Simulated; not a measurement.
# Collinear magnetic orders of EuAgSeF

Wanted: the moments of EuAgSeF and the energy of each order that was tried.

Calculated with an electronic-structure code; PBEsol with U = 6 eV on Eu f; plane-wave spin-polarised DFT, collinear, default PAW files, self-consistent single point.

This is a report of a sequence of runs, with most program output left out.

In doubt: couplings from runs with rigid moments are approximate, which bears on exchange couplings and what follows from them.

### Step 1. Starting point

It takes space group P4/nmm (No. 129, tetragonal). The conventional cell has a = 4.154 Å, b = 4.154 Å, c = 9.218 Å, α = 90.00°, β = 90.00°, γ = 90.00°. Eu has 4 F at 2.51 Å and 4 Se at 3.25 Å nearest. Nearest to Ag lie 4 Se at 2.76 Å and 4 Ag at 2.94 Å. Se has 4 Ag at 2.76 Å and 4 Eu at 3.25 Å nearest. F has 4 Eu at 2.51 Å nearest. Farther neighbours and most contacts between anions are not listed.

### Step 2. Order 1, typed as ferro ++

The first start has every moment pointing the same way.

input.yaml

```yaml
crystal:
  lattice:
    - [4.15427, 0.0, 0.0]
    - [0.0, 4.15427, 0.0]
    - [0.0, 0.0, 9.2183]
  atoms:
    - { symbol: Eu, position: [0.5, 0.0, 0.34758], spin: 7.0 }
    - { symbol: Eu, position: [0.0, 0.5, 0.65242], spin: 7.0 }
    - { symbol: Ag, position: [0.0, 0.0, 0.0] }
    - { symbol: Ag, position: [0.5, 0.5, 0.0] }
    - { symbol: Se, position: [0.0, 0.5, 0.1968] }
    - { symbol: Se, position: [0.5, 0.0, 0.8032] }
    - { symbol: F, position: [0.0, 0.0, 0.5] }
    - { symbol: F, position: [0.5, 0.5, 0.5] }
magnetization:
  spin_polarized: true
kpoints:
  mp_grid: { grid: [6, 6, 4] }
hamiltonian:
  xc: pbesol
  hubbard:
    sites: [{ species: Eu, l: f, u_eff: 6.0 }]
    projectors: ortho-atomic
scf:
  occupations: { method: fermi_dirac, width: 0.02 }
  lower_state_search: "off"
checkpoint:
  write: ground.run
  compress: false
  write_wavefunctions: false
  write_every: 100000
```

Launch:

```console
> dft run input.yaml --threads 4 --pin off --max-ram 8192MiB --backend cpu --events-out ev --progress --plain --runs-dir out
```

Run time: 46 s. Hardware: 4 threads of Arm Neoverse V1, shared host; peak memory 1 GiB; 2.8 min of CPU time.

Site moment by atom:

```csv
atom,site moment (μB)
Eu1,6.76
Eu2,6.76
Ag3,0.00
Ag4,0.00
Se5,-0.02
Se6,-0.02
F7,-0.01
F8,-0.01
```

The run ends ferromagnetic, with moments up to 6.76 μB.

### Step 3. Start 2: antiferro +−

Opposed moments come next; the k mesh has the same density, so that energies compare.

Edit input.yaml of step 2 so:

```diff
@@ -7,3 +7,3 @@
     - { symbol: Eu, position: [0.5, 0.0, 0.34758], spin: 7.0 }
-    - { symbol: Eu, position: [0.0, 0.5, 0.65242], spin: 7.0 }
+    - { symbol: Eu, position: [0.0, 0.5, 0.65242], spin: -7.0 }
     - { symbol: Ag, position: [0.0, 0.0, 0.0] }
```

Wall time 65 s (4 threads); peak memory 1 GiB.

Site moment by atom:

```csv
atom,site moment (μB)
Eu1,6.76
Eu2,-6.76
Ag3,0.00
Ag4,0.00
Se5,-0.02
Se6,0.02
F7,0.00
F8,0.00
```

The run ends antiferromagnetic, with moments up to 6.76 μB.

### Step 4. Start 3: antiferro q=(1/2,1/2,0) +−+−

Wavevectors q are in fractions of the reciprocal vectors of the first cell as typed.

This order needs a doubled cell of 16 atoms.

input.yaml, the sections that differ from step 3:

```yaml
crystal:
  lattice:
    - [8.30854, 0.0, 0.0]
    - [4.15427, 4.15427, 0.0]
    - [0.0, 0.0, 9.2183]
  atoms:
    - { symbol: Eu, position: [0.25, 0.0, 0.34758], spin: 7.0 }
    - { symbol: Eu, position: [0.75, 0.0, 0.34758], spin: -7.0 }
    - { symbol: Eu, position: [0.75, 0.5, 0.65242], spin: 7.0 }
    - { symbol: Eu, position: [0.25, 0.5, 0.65242], spin: -7.0 }
    - { symbol: Ag, position: [0.0, 0.0, 0.0] }
    - { symbol: Ag, position: [0.5, 0.0, 0.0] }
    - { symbol: Ag, position: [0.0, 0.5, 0.0] }
    - { symbol: Ag, position: [0.5, 0.5, 0.0] }
    - { symbol: Se, position: [0.75, 0.5, 0.1968] }
    - { symbol: Se, position: [0.25, 0.5, 0.1968] }
    - { symbol: Se, position: [0.25, 0.0, 0.8032] }
    - { symbol: Se, position: [0.75, 0.0, 0.8032] }
    - { symbol: F, position: [0.0, 0.0, 0.5] }
    - { symbol: F, position: [0.5, 0.0, 0.5] }
    - { symbol: F, position: [0.0, 0.5, 0.5] }
    - { symbol: F, position: [0.5, 0.5, 0.5] }
kpoints:
  mp_grid: { grid: [3, 6, 4] }
# magnetization, hamiltonian, scf, checkpoint: as in step 3
```

Elapsed: 59 s, on 4 threads; peak memory 2.6 GiB; 3.8 min of CPU time.

Site moment by atom:

```csv
atom,site moment (μB)
Eu1,6.76
Eu2,-6.76
Eu3,6.76
Eu4,-6.76
Ag5,0.00
Ag6,0.00
Ag7,0.00
Ag8,0.00
Se9,0.00
Se10,0.00
Se11,0.00
Se12,0.00
F13,0.00
F14,0.00
F15,0.00
F16,0.00
```

The run ends antiferromagnetic, with moments up to 6.76 μB, 0.0664 meV an atom below the first run in free energy.

### Step 5. Start 4: antiferro q=(0,1/2,0) +−+−

A self-consistent run from these starting moments shows which magnetic state they lead to.

This order needs a doubled cell of 16 atoms.

This run holds the same structure in another cell (a 8.309 → 4.154 Å, b 5.875 → 8.309 Å, γ 45.0 → 90.0°).

input.yaml, the sections that differ from step 4:

```yaml
crystal:
  lattice:
    - [4.15427, 0.0, 0.0]
    - [0.0, 8.30854, 0.0]
    - [0.0, 0.0, 9.2183]
  atoms:
    - { symbol: Eu, position: [0.5, 0.0, 0.34758], spin: 7.0 }
    - { symbol: Eu, position: [0.5, 0.5, 0.34758], spin: -7.0 }
    - { symbol: Eu, position: [0.0, 0.25, 0.65242], spin: 7.0 }
    - { symbol: Eu, position: [0.0, 0.75, 0.65242], spin: -7.0 }
    - { symbol: Ag, position: [0.0, 0.0, 0.0] }
    - { symbol: Ag, position: [0.0, 0.5, 0.0] }
    - { symbol: Ag, position: [0.5, 0.25, 0.0] }
    - { symbol: Ag, position: [0.5, 0.75, 0.0] }
    - { symbol: Se, position: [0.0, 0.25, 0.1968] }
    - { symbol: Se, position: [0.0, 0.75, 0.1968] }
    - { symbol: Se, position: [0.5, 0.0, 0.8032] }
    - { symbol: Se, position: [0.5, 0.5, 0.8032] }
    - { symbol: F, position: [0.0, 0.0, 0.5] }
    - { symbol: F, position: [0.0, 0.5, 0.5] }
    - { symbol: F, position: [0.5, 0.25, 0.5] }
    - { symbol: F, position: [0.5, 0.75, 0.5] }
kpoints:
  mp_grid: { grid: [6, 3, 4] }
# magnetization, hamiltonian, scf, checkpoint: as in step 4
```

Wall time 71 s (4 threads); peak memory 2.8 GiB; 4.6 min of CPU time.

The run ends antiferromagnetic, with moments up to 6.76 μB.

### Step 6. Energies of the orders

Lowest of the starts tried; no proof of the ground state. Ranking, by row:

```csv
typed order,final state,order kept,energy over the lowest (meV an atom),energy (meV a magnetic atom),largest moment (μB),net moment (μB a cell),atoms
"antiferro q=(1/2,1/2,0) +-+-",antiferromagnetic,yes,0,0,6.761,0,16
"antiferro q=(0,1/2,0) +-+-",antiferromagnetic,yes,0.022,0.088,6.762,0,16
antiferro +-,antiferromagnetic,yes,0.033,0.131,6.761,0,8
ferro ++,ferromagnetic,yes,0.066,0.265,6.761,14,8
```

### Step 7. Against a Heisenberg model

Couplings from a run on the lowest state (rigid moments), for some of the shells:

```csv
pair,distance (Å),mean J (meV),range within the shell (meV)
Eu–Eu,4.07,-0.0513,0
Eu–Eu,4.15,-0.0700,0
Eu–Eu,5.88,0.00422,0
Eu–Eu,7.05,0.00515,0
Eu–Eu,7.14,0.00103,0
Eu–Eu,8.31,3.9e-4,0
Eu–Eu,9.18,0.00658,0
Eu–Eu,9.22,-4.5e-4,0
```

With E = −Σ J e·e over ordered pairs, summed pair by pair out to 10.96 Å, the orders cost (meV a magnetic atom):

```csv
typed order,self-consistent,from the couplings
"antiferro q=(1/2,1/2,0) +-+-",0.0,0.0
"antiferro q=(0,1/2,0) +-+-",0.1,0.3
antiferro +-,0.1,0.4
ferro ++,0.3,0.7
```

### Step 8. Outcome

- lowest state found: antiferromagnetic (typed antiferro q=(1/2,1/2,0) +−+−)
- largest site moment in that state: 6.76 μB
- net moment a cell in that state: 0 μB
- next state: antiferromagnetic, 0.0883 meV a magnetic atom higher

**Reading.** Of the runs that finished, the antiferromagnetic state from the start «antiferro q=(1/2,1/2,0) +−+−» lies lowest, with moments up to 6.76 μB, 0.088 meV a magnetic atom below the next, another antiferromagnetic state. The two lowest states lie so close that the mesh, the functional or spin–orbit coupling could swap them. The moments on Eu change by no more than 1 % between the orders, so they keep their size. A coupling run on the lowest state with moments reads a negative rotation (-0.020 meV a cell at q = (0.00, 0.00, 0.00) of its cell, a point of a coarse mesh), so another order, collinear or not, may lie lower; for orders in the ranking the self-consistent energies outweigh this reading. The couplings rank the orders as the self-consistent runs do, but miss their sizes by more than the largest.

What this leaves open: Only the starts of this study were tried, which is no proof of the ground state: further patterns and wavevectors are not in the ranking. The cell is a database entry; whether it is the phase that this substance takes at low temperature was not checked, so the results belong to this structure alone. The program's own search for lower states was off in the run that this rests on. The 4f shell is half filled, so it carries no orbital moment to first order.

[Logs and program files are shortened in this print: banners, set-up blocks, solver, clock and traceback lines can be left out without a mark of their own.]

[Logs are printed without paths, hosts, clocks, repeated set-up lines and the standing remarks that a program may print on its own settings, such as how far it seeks lower states.]

[Hosts, paths, dates, database ids (printed as entryN), source tags and the programs' standing remarks are cut or masked in the printed files.]

[Where a cell is said to come from a database of computed structures, the database is the Materials Project.]
